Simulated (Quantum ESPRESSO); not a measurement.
# ZnSe (Stilleite): converging a phonon run, part 5 of 7

Aim: how the phonons of ZnSe (Stilleite) move with one setting, and at what cost.

Quantum ESPRESSO 7.5; DFT LDA, scalar-relativistic, plane waves, PseudoDojo norm-conserving pseudopotentials.

So far. Step 30 (Zone-centre response, k mesh 12×12×12): The highest optical mode without the LO-TO term lies at 219.3 cm⁻¹, +0.0 from the run before. Step 31 (The series together: k divisions): The optical modes lie up to 0.1 cm⁻¹ from the reference run of the series, and 0.01 cm⁻¹ in the run next to it. These are the frequencies of ph.x before the sum rule. The relaxed cell has a = 5.567 Å (conventional setting).

## (32) Ground state, ecutrho 344 Ry

The input, scf.in:

```
&control
   calculation = 'scf'
   prefix = 'x'
   outdir = './tmp'
   pseudo_dir = './pseudo'
   tprnfor = .true.
   tstress = .true.
/
&system
   ibrav = 0
   nat = 2
   ntyp = 2
   ecutwfc = 86.0
   occupations = 'fixed'
   nbnd = 20
/
&electrons
   conv_thr = 1.0d-12
   mixing_beta = 0.7
   electron_maxstep = 100
/
ATOMIC_SPECIES
 Zn     65.3800  Zn.upf
 Se     78.9710  Se.upf
CELL_PARAMETERS angstrom
    -2.783292649    0.000000000    2.783292649
     0.000000000    2.783292649    2.783292649
    -2.783292649    2.783292649    0.000000000
ATOMIC_POSITIONS crystal
 Zn     0.000000000   0.000000000   0.000000000
 Se     0.250000000   0.250000000   0.250000000
K_POINTS automatic
 8 8 8 0 0 0
```

Started as:

```console
OMP_NUM_THREADS=1 mpirun -n 4 pw.x -nk 4 -in scf.in > scf.out
```

Output:

```text
[banners, grids, parts of the stress and lines that vanish by symmetry left out]
[banner, memory and clock lines left out]
Program PWSCF v.7.5

[...]
kinetic-energy cutoff     =      86.0000  Ry
     charge density cutoff     =     344.0000  Ry
     scf convergence threshold =      1.0E-12
[...]
Exchange-correlation= SLA  PW   NOGX NOGC
                           (   1   4   0   0   0   0   0)
[...]
24 Sym. Ops. (no inversion) found
[...]
number of k points=    29
[...]
End of self-consistent calculation
[...]
highest occupied, lowest unoccupied level (ev):     8.9168   10.1664
!    total energy              =    -660.30400314 Ry
[...]
convergence has been achieved in  11 iterations
[...]
atom    1 type  1   force =     0.00000000   -0.00000000   -0.00000000
     atom    2 type  2   force =     0.00000000    0.00000000    0.00000000
     Total force =     0.000000     Total SCF correction =     0.000000
[...]
total   stress  (Ry/bohr**3)                   (kbar)     P=       -0.00
[...]
XML data file, charge density, pseudopotentials, collected wavefunctions
```

Wall time 14 s (4 MPI ranks of Arm Neoverse V1, shared host); 56 s of CPU time.

## (33) Zone-centre response, ecutrho 344 Ry

The density cutoff sets the real-space grid. Four times the wave cutoff is exact for the density of norm-conserving files; finer grids help exchange and correlation, core corrections and augmentation charges.

It starts from a fresh copy of the ground state of step 32.

The input, ph.in:

```
phonons
&inputph
   prefix = 'x'
   outdir = './tmp'
   fildyn = 's.dyn'
   tr2_ph = 1.0d-18
   epsil = .true.
/
0.000000000000 0.000000000000 0.000000000000
```

Started as:

```console
OMP_NUM_THREADS=1 mpirun -n 4 ph.x -nk 4 -in ph.in > ph.out
```

Output:

```text
[banners, grids, parts of the stress and lines that vanish by symmetry left out]
[banner, memory and clock lines left out]
Program PHONON v.7.5

[...]
Exchange-correlation= PW
                           (   1   4   0   0   0   0   0)
[...]
kinetic-energy cut-off    =      86.0000  Ry
     charge density cut-off    =     344.0000  Ry
     convergence threshold     =      1.0E-18
[...]
Exchange-correlation= PW
                           (   1   4   0   0   0   0   0)
[...]
q = (   0.0000000   0.0000000   0.0000000 )
     25 Sym.Ops. (with q -> -q+G )
     G cutoff =  482.1078  (  31283 G-vectors)     FFT grid: ( 45, 45, 45)
     number of k points=    29
[...]
Mode symmetry, T_d (-43m)  point group:
[...]
Dielectric constant
[...]
End of electric fields calculation
          Dielectric constant in cartesian axis
          (       8.347850934       0.000000000      -0.000000000 )
          (       0.000000000       8.347850934      -0.000000000 )
          (      -0.000000000      -0.000000000       8.347850934 )
          Effective charges (d Force / dE) in cartesian axis without acoustic sum rule applied (asr)
           atom    1  Zn    Mean Z*:        1.97893
      Ex  (        1.97893        0.00000       -0.00000 )
      Ey  (       -0.00000        1.97893        0.00000 )
      Ez  (       -0.00000        0.00000        1.97893 )
           atom    2  Se    Mean Z*:       -2.03014
      Ex  (       -2.03014        0.00000        0.00000 )
      Ey  (        0.00000       -2.03014        0.00000 )
      Ez  (       -0.00000        0.00000       -2.03014 )
          Effective charges Sum: Mean:       -0.05121
[...]
Effective charges (d Force / dE) in cartesian axis with asr applied:
           atom    1  Zn    Mean Z*:        2.00453
[...]
atom    2  Se    Mean Z*:       -2.00453
[...]
Representation #   1 modes #   1   2   3
[...]
End of self-consistent calculation
     Convergence has been achieved
     Representation #   2 modes #   4   5   6
[...]
iter #   2   av.it.:  16.9
      thresh= 3.086E-04 alpha_mix =  0.700 |ddv_scf|^2 =  8.489E-07
```

The job ended after 5.5 min (4 MPI ranks).

The run was cut off at its time limit.

## (34) Ground state, ecutrho 516 Ry

scf.in, as its differences from that of step 32:

```diff
@@ -13,2 +13,3 @@
    ecutwfc = 86.0
+   ecutrho = 516.0
    occupations = 'fixed'
```

Started as:

```console
OMP_NUM_THREADS=1 mpirun -n 4 pw.x -nk 4 -in scf.in > scf.out
```

Output:

```text
[banners, grids, parts of the stress and lines that vanish by symmetry left out]
[banner, memory and clock lines left out]
Program PWSCF v.7.5

[...]
kinetic-energy cutoff     =      86.0000  Ry
     charge density cutoff     =     516.0000  Ry
     scf convergence threshold =      1.0E-12
[...]
Exchange-correlation= SLA  PW   NOGX NOGC
                           (   1   4   0   0   0   0   0)
[...]
24 Sym. Ops. (no inversion) found
[...]
number of k points=    29
[...]
End of self-consistent calculation
[...]
highest occupied, lowest unoccupied level (ev):     8.9168   10.1664
!    total energy              =    -660.30400313 Ry
[...]
convergence has been achieved in  11 iterations
[...]
atom    1 type  1   force =    -0.00000000    0.00000000   -0.00000000
     atom    2 type  2   force =     0.00000000    0.00000000   -0.00000000
     Total force =     0.000000     Total SCF correction =     0.000000
[...]
total   stress  (Ry/bohr**3)                   (kbar)     P=       -0.00
[...]
XML data file, charge density, pseudopotentials, collected wavefunctions
```

Wall time 15 s (4 MPI ranks).

## (35) Zone-centre response, ecutrho 516 Ry

It starts from a fresh copy of the ground state of step 34.

ph.in is that of step 33.

Started as:

```console
OMP_NUM_THREADS=1 mpirun -n 4 ph.x -nk 4 -in ph.in > ph.out
```

Output:

```text
[banners, grids, parts of the stress and lines that vanish by symmetry left out]
[banner, memory and clock lines left out]
Program PHONON v.7.5

[...]
Exchange-correlation= PW
                           (   1   4   0   0   0   0   0)
[...]
kinetic-energy cut-off    =      86.0000  Ry
     charge density cut-off    =     516.0000  Ry
     convergence threshold     =      1.0E-18
[...]
Exchange-correlation= PW
                           (   1   4   0   0   0   0   0)
[...]
q = (   0.0000000   0.0000000   0.0000000 )
     25 Sym.Ops. (with q -> -q+G )
     G cutoff =  723.1617  (  57439 G-vectors)     FFT grid: ( 54, 54, 54)
     G cutoff =  482.1078  (  31283 G-vectors)  smooth grid: ( 45, 45, 45)
     number of k points=    29
[...]
Mode symmetry, T_d (-43m)  point group:
[...]
Dielectric constant
[...]
End of electric fields calculation
          Dielectric constant in cartesian axis
          (       8.347850929       0.000000000      -0.000000000 )
          (       0.000000000       8.347850929       0.000000000 )
          (      -0.000000000       0.000000000       8.347850929 )
          Effective charges (d Force / dE) in cartesian axis without acoustic sum rule applied (asr)
           atom    1  Zn    Mean Z*:        1.97893
      Ex  (        1.97893        0.00000       -0.00000 )
      Ey  (       -0.00000        1.97893        0.00000 )
      Ez  (       -0.00000        0.00000        1.97893 )
           atom    2  Se    Mean Z*:       -2.03014
      Ex  (       -2.03014       -0.00000       -0.00000 )
      Ey  (       -0.00000       -2.03014       -0.00000 )
      Ez  (       -0.00000       -0.00000       -2.03014 )
          Effective charges Sum: Mean:       -0.05121
[...]
Effective charges (d Force / dE) in cartesian axis with asr applied:
           atom    1  Zn    Mean Z*:        2.00453
[...]
atom    2  Se    Mean Z*:       -2.00453
[...]
Representation #   1 modes #   1   2   3
[...]
End of self-consistent calculation
     Convergence has been achieved
     Representation #   2 modes #   4   5   6
[...]
[... iterations left out ...]
      iter #   4   av.it.:  17.7
      thresh= 4.027E-06 alpha_mix =  0.700 |ddv_scf|^2 =  2.103E-10
```

Elapsed: 6.3 min, on 4 MPI ranks.

The run was cut off at its time limit.

## (36) Self-consistent run for the response, ecutrho 688 Ry

scf.in, as its differences from that of step 34:

```diff
@@ -13,3 +13,3 @@
    ecutwfc = 86.0
-   ecutrho = 516.0
+   ecutrho = 688.0
    occupations = 'fixed'
```

Started as:

```console
OMP_NUM_THREADS=1 mpirun -n 4 pw.x -nk 4 -in scf.in > scf.out
```

Output:

```text
[banners, grids, parts of the stress and lines that vanish by symmetry left out]
[banner, memory and clock lines left out]
Program PWSCF v.7.5

[...]
kinetic-energy cutoff     =      86.0000  Ry
     charge density cutoff     =     688.0000  Ry
     scf convergence threshold =      1.0E-12
[...]
Exchange-correlation= SLA  PW   NOGX NOGC
                           (   1   4   0   0   0   0   0)
[...]
24 Sym. Ops. (no inversion) found
[...]
number of k points=    29
[...]
End of self-consistent calculation
[...]
highest occupied, lowest unoccupied level (ev):     8.9168   10.1664
!    total energy              =    -660.30400313 Ry
[...]
convergence has been achieved in  11 iterations
[...]
atom    1 type  1   force =    -0.00000000    0.00000000   -0.00000000
     atom    2 type  2   force =     0.00000000    0.00000000   -0.00000000
     Total force =     0.000000     Total SCF correction =     0.000000
[...]
total   stress  (Ry/bohr**3)                   (kbar)     P=       -0.00
[...]
XML data file, charge density, pseudopotentials, collected wavefunctions
```

Wall time 15 s (4 MPI ranks); 59 s of CPU time.

## (37) Linear response at Γ, ecutrho 688 Ry

It starts from a fresh copy of the ground state of step 36.

ph.in is that of step 35.

Started as:

```console
OMP_NUM_THREADS=1 mpirun -n 4 ph.x -nk 4 -in ph.in > ph.out
```

Output:

```text
[banners, grids, parts of the stress and lines that vanish by symmetry left out]
[banner, memory and clock lines left out]
Program PHONON v.7.5

[...]
Exchange-correlation= PW
                           (   1   4   0   0   0   0   0)
[...]
kinetic-energy cut-off    =      86.0000  Ry
     charge density cut-off    =     688.0000  Ry
     convergence threshold     =      1.0E-18
[...]
Exchange-correlation= PW
                           (   1   4   0   0   0   0   0)
[...]
q = (   0.0000000   0.0000000   0.0000000 )
     25 Sym.Ops. (with q -> -q+G )
     G cutoff =  964.2157  (  88515 G-vectors)     FFT grid: ( 64, 64, 64)
     G cutoff =  482.1078  (  31283 G-vectors)  smooth grid: ( 45, 45, 45)
     number of k points=    29
[...]
Mode symmetry, T_d (-43m)  point group:
[...]
Dielectric constant
[...]
End of electric fields calculation
          Dielectric constant in cartesian axis
[...]
Ey  (        0.00000        1.97893       -0.00000 )
      Ez  (        0.00000       -0.00000        1.97893 )
           atom    2  Se    Mean Z*:       -2.03014
      Ex  (       -2.03014       -0.00000        0.00000 )
      Ey  (       -0.00000       -2.03014        0.00000 )
      Ez  (        0.00000        0.00000       -2.03014 )
          Effective charges Sum: Mean:       -0.05121
[...]
Effective charges (d Force / dE) in cartesian axis with asr applied:
           atom    1  Zn    Mean Z*:        2.00453
[...]
atom    2  Se    Mean Z*:       -2.00453
[...]
q = (    0.000000000   0.000000000   0.000000000 )
[...]
freq (    1) =      -0.056535 [THz] =      -1.885800 [cm-1]
     freq (    2) =      -0.056535 [THz] =      -1.885800 [cm-1]
     freq (    3) =      -0.056535 [THz] =      -1.885800 [cm-1]
     freq (    4) =       6.574810 [THz] =     219.312055 [cm-1]
     freq (    5) =       6.574810 [THz] =     219.312055 [cm-1]
     freq (    6) =       6.574810 [THz] =     219.312055 [cm-1]
[...]
Mode symmetry, T_d (-43m)  point group:
     freq (   1-   3) =         -1.9  [cm-1]   --> T_2  G_15 P_4   I+R
     freq (   4-   6) =        219.3  [cm-1]   --> T_2  G_15 P_4   I+R
```

Run time: 7.5 min. Hardware: 4 MPI ranks.

The highest optical mode without the LO-TO term lies at 219.3 cm⁻¹.

## (38) Self-consistent run for the response, ecutrho 860 Ry

scf.in, as its differences from that of step 36:

```diff
@@ -13,3 +13,3 @@
    ecutwfc = 86.0
-   ecutrho = 688.0
+   ecutrho = 860.0
    occupations = 'fixed'
```

Started as:

```console
OMP_NUM_THREADS=1 mpirun -n 4 pw.x -nk 4 -in scf.in > scf.out
```

Output:

```text
[banners, grids, parts of the stress and lines that vanish by symmetry left out]
[banner, memory and clock lines left out]
Program PWSCF v.7.5

[...]
kinetic-energy cutoff     =      86.0000  Ry
     charge density cutoff     =     860.0000  Ry
     scf convergence threshold =      1.0E-12
[...]
Exchange-correlation= SLA  PW   NOGX NOGC
                           (   1   4   0   0   0   0   0)
[...]
24 Sym. Ops. (no inversion) found
[...]
number of k points=    29
[...]
End of self-consistent calculation
[...]
highest occupied, lowest unoccupied level (ev):     8.9168   10.1664
!    total energy              =    -660.30400313 Ry
[...]
convergence has been achieved in  11 iterations
[...]
atom    1 type  1   force =     0.00000000   -0.00000000    0.00000000
     atom    2 type  2   force =     0.00000000    0.00000000    0.00000000
     Total force =     0.000000     Total SCF correction =     0.000000
[...]
total   stress  (Ry/bohr**3)                   (kbar)     P=       -0.00
[...]
XML data file, charge density, pseudopotentials, collected wavefunctions
```

Run time: 15 s. Hardware: 4 MPI ranks.

## (39) Zone-centre response, ecutrho 860 Ry

It starts from a fresh copy of the ground state of step 38.

ph.in is that of step 37.

Started as:

```console
OMP_NUM_THREADS=1 mpirun -n 4 ph.x -nk 4 -in ph.in > ph.out
```

Output:

```text
[banners, grids, parts of the stress and lines that vanish by symmetry left out]
[banner, memory and clock lines left out]
Program PHONON v.7.5

[...]
Exchange-correlation= PW
                           (   1   4   0   0   0   0   0)
[...]
kinetic-energy cut-off    =      86.0000  Ry
     charge density cut-off    =     860.0000  Ry
     convergence threshold     =      1.0E-18
[...]
Exchange-correlation= PW
                           (   1   4   0   0   0   0   0)
[...]
q = (   0.0000000   0.0000000   0.0000000 )
     25 Sym.Ops. (with q -> -q+G )
     G cutoff = 1205.2696  ( 123717 G-vectors)     FFT grid: ( 72, 72, 72)
     G cutoff =  482.1078  (  31283 G-vectors)  smooth grid: ( 45, 45, 45)
     number of k points=    29
[...]
Mode symmetry, T_d (-43m)  point group:
[...]
Dielectric constant
[...]
End of electric fields calculation
          Dielectric constant in cartesian axis
[...]
Ey  (        0.00000        1.97893       -0.00000 )
      Ez  (       -0.00000       -0.00000        1.97893 )
           atom    2  Se    Mean Z*:       -2.03014
      Ex  (       -2.03014        0.00000       -0.00000 )
      Ey  (        0.00000       -2.03014        0.00000 )
      Ez  (       -0.00000        0.00000       -2.03014 )
          Effective charges Sum: Mean:       -0.05121
[...]
Effective charges (d Force / dE) in cartesian axis with asr applied:
           atom    1  Zn    Mean Z*:        2.00453
[...]
atom    2  Se    Mean Z*:       -2.00453
[...]
q = (    0.000000000   0.000000000   0.000000000 )
[...]
freq (    1) =      -0.056482 [THz] =      -1.884024 [cm-1]
     freq (    2) =      -0.056482 [THz] =      -1.884024 [cm-1]
     freq (    3) =      -0.056482 [THz] =      -1.884024 [cm-1]
     freq (    4) =       6.574811 [THz] =     219.312084 [cm-1]
     freq (    5) =       6.574811 [THz] =     219.312084 [cm-1]
     freq (    6) =       6.574811 [THz] =     219.312084 [cm-1]
[...]
Mode symmetry, T_d (-43m)  point group:
     freq (   1-   3) =         -1.9  [cm-1]   --> T_2  G_15 P_4   I+R
     freq (   4-   6) =        219.3  [cm-1]   --> T_2  G_15 P_4   I+R
```

Wall time 7.8 min (4 MPI ranks); 31 min of CPU time.

The highest optical mode without the LO-TO term lies at 219.3 cm⁻¹, +0.0 from the run before.

## (40) Self-consistent run for the response, ecutrho 1032 Ry

scf.in, as its differences from that of step 38:

```diff
@@ -13,3 +13,3 @@
    ecutwfc = 86.0
-   ecutrho = 860.0
+   ecutrho = 1032.0
    occupations = 'fixed'
```

Started as:

```console
OMP_NUM_THREADS=1 mpirun -n 4 pw.x -nk 4 -in scf.in > scf.out
```

Output:

```text
[banners, grids, parts of the stress and lines that vanish by symmetry left out]
[banner, memory and clock lines left out]
Program PWSCF v.7.5

[...]
kinetic-energy cutoff     =      86.0000  Ry
     charge density cutoff     =    1032.0000  Ry
     scf convergence threshold =      1.0E-12
[...]
Exchange-correlation= SLA  PW   NOGX NOGC
                           (   1   4   0   0   0   0   0)
[...]
24 Sym. Ops. (no inversion) found
[...]
number of k points=    29
[...]
End of self-consistent calculation
[...]
highest occupied, lowest unoccupied level (ev):     8.9168   10.1664
!    total energy              =    -660.30400313 Ry
[...]
convergence has been achieved in  11 iterations
[...]
atom    1 type  1   force =     0.00000000    0.00000000    0.00000000
     atom    2 type  2   force =     0.00000000    0.00000000    0.00000000
     Total force =     0.000000     Total SCF correction =     0.000000
[...]
total   stress  (Ry/bohr**3)                   (kbar)     P=       -0.00
[...]
XML data file, charge density, pseudopotentials, collected wavefunctions
```

It took 16 s on 4 MPI ranks; 63 s of CPU time.

## (41) Zone-centre response, ecutrho 1032 Ry

It starts from a fresh copy of the ground state of step 40.

ph.in is that of step 39.

Started as:

```console
OMP_NUM_THREADS=1 mpirun -n 4 ph.x -nk 4 -in ph.in > ph.out
```

Output:

```text
[banners, grids, parts of the stress and lines that vanish by symmetry left out]
[banner, memory and clock lines left out]
Program PHONON v.7.5

[...]
Exchange-correlation= PW
                           (   1   4   0   0   0   0   0)
[...]
kinetic-energy cut-off    =      86.0000  Ry
     charge density cut-off    =    1032.0000  Ry
     convergence threshold     =      1.0E-18
[...]
Exchange-correlation= PW
                           (   1   4   0   0   0   0   0)
[...]
q = (   0.0000000   0.0000000   0.0000000 )
     25 Sym.Ops. (with q -> -q+G )
     G cutoff = 1446.3235  ( 162921 G-vectors)     FFT grid: ( 80, 80, 80)
     G cutoff =  482.1078  (  31283 G-vectors)  smooth grid: ( 45, 45, 45)
     number of k points=    29
[...]
Mode symmetry, T_d (-43m)  point group:
[...]
Dielectric constant
[...]
End of electric fields calculation
          Dielectric constant in cartesian axis
[...]
Ey  (       -0.00000        1.97893        0.00000 )
      Ez  (       -0.00000        0.00000        1.97893 )
           atom    2  Se    Mean Z*:       -2.03014
      Ex  (       -2.03014        0.00000       -0.00000 )
      Ey  (        0.00000       -2.03014        0.00000 )
      Ez  (       -0.00000        0.00000       -2.03014 )
          Effective charges Sum: Mean:       -0.05121
[...]
Effective charges (d Force / dE) in cartesian axis with asr applied:
           atom    1  Zn    Mean Z*:        2.00453
[...]
atom    2  Se    Mean Z*:       -2.00453
[...]
q = (    0.000000000   0.000000000   0.000000000 )
[...]
freq (    1) =       0.086604 [THz] =       2.888814 [cm-1]
     freq (    2) =       0.086604 [THz] =       2.888814 [cm-1]
     freq (    3) =       0.086604 [THz] =       2.888814 [cm-1]
     freq (    4) =       6.575980 [THz] =     219.351089 [cm-1]
     freq (    5) =       6.575980 [THz] =     219.351089 [cm-1]
     freq (    6) =       6.575980 [THz] =     219.351089 [cm-1]
[...]
Mode symmetry, T_d (-43m)  point group:
     freq (   1-   3) =          2.9  [cm-1]   --> T_2  G_15 P_4   I+R
     freq (   4-   6) =        219.4  [cm-1]   --> T_2  G_15 P_4   I+R
```

Run time: 7.8 min. Hardware: 4 MPI ranks; 31 min of CPU time.

The highest optical mode without the LO-TO term lies at 219.3 cm⁻¹, +0.0 from the run before.

## (42) The series together: ecutrho/ecutwfc

No sum rule. Series, by row:

| ecutrho/ecutwfc | mode 1 (cm⁻¹) | mode 2 (cm⁻¹) | mode 3 (cm⁻¹) | mode 4 (cm⁻¹) | mode 5 (cm⁻¹) | mode 6 (cm⁻¹) | mean ε∞ | pressure (GPa) | CPU time (s) |
| --- | --- | --- | --- | --- | --- | --- | --- | --- | --- |
| 8 | -1.89 | -1.89 | -1.89 | 219.3 | 219.3 | 219.3 | 8.348 | 0 | 1860 |
| 10 | -1.88 | -1.88 | -1.88 | 219.3 | 219.3 | 219.3 | 8.348 | 0 | 1938 |
| 12 | 2.89 | 2.89 | 2.89 | 219.3 | 219.3 | 219.3 | 8.348 | 0 | 1939 |

Shifts of the modes along the series. Frequency less that of the tightest run, optical mode 1 against ecutrho/ecutwfc:

| ecutrho/ecutwfc | frequency less that of the tightest run, optical mode 1 (cm⁻¹) |
| --- | --- |
| 8.00 | -0.04 |
| 10.00 | -0.04 |
| 12.00 | 0 |

The optical modes lie up to 0.0 cm⁻¹ from the reference run of the series, and 0.04 cm⁻¹ in the run next to it. These are the frequencies of ph.x before the sum rule.

(Part 5 of 7 ends here.)

[Host names and launcher messages were left out of these logs when they were recorded.]

[Logs are printed without paths, hosts, clocks, repeated set-up lines and the standing remarks that a program may print on its own settings, such as how far it seeks lower states.]

[Hosts, paths, dates, database ids (printed as entryN), source tags and the programs' standing remarks are cut or masked in the printed files.]
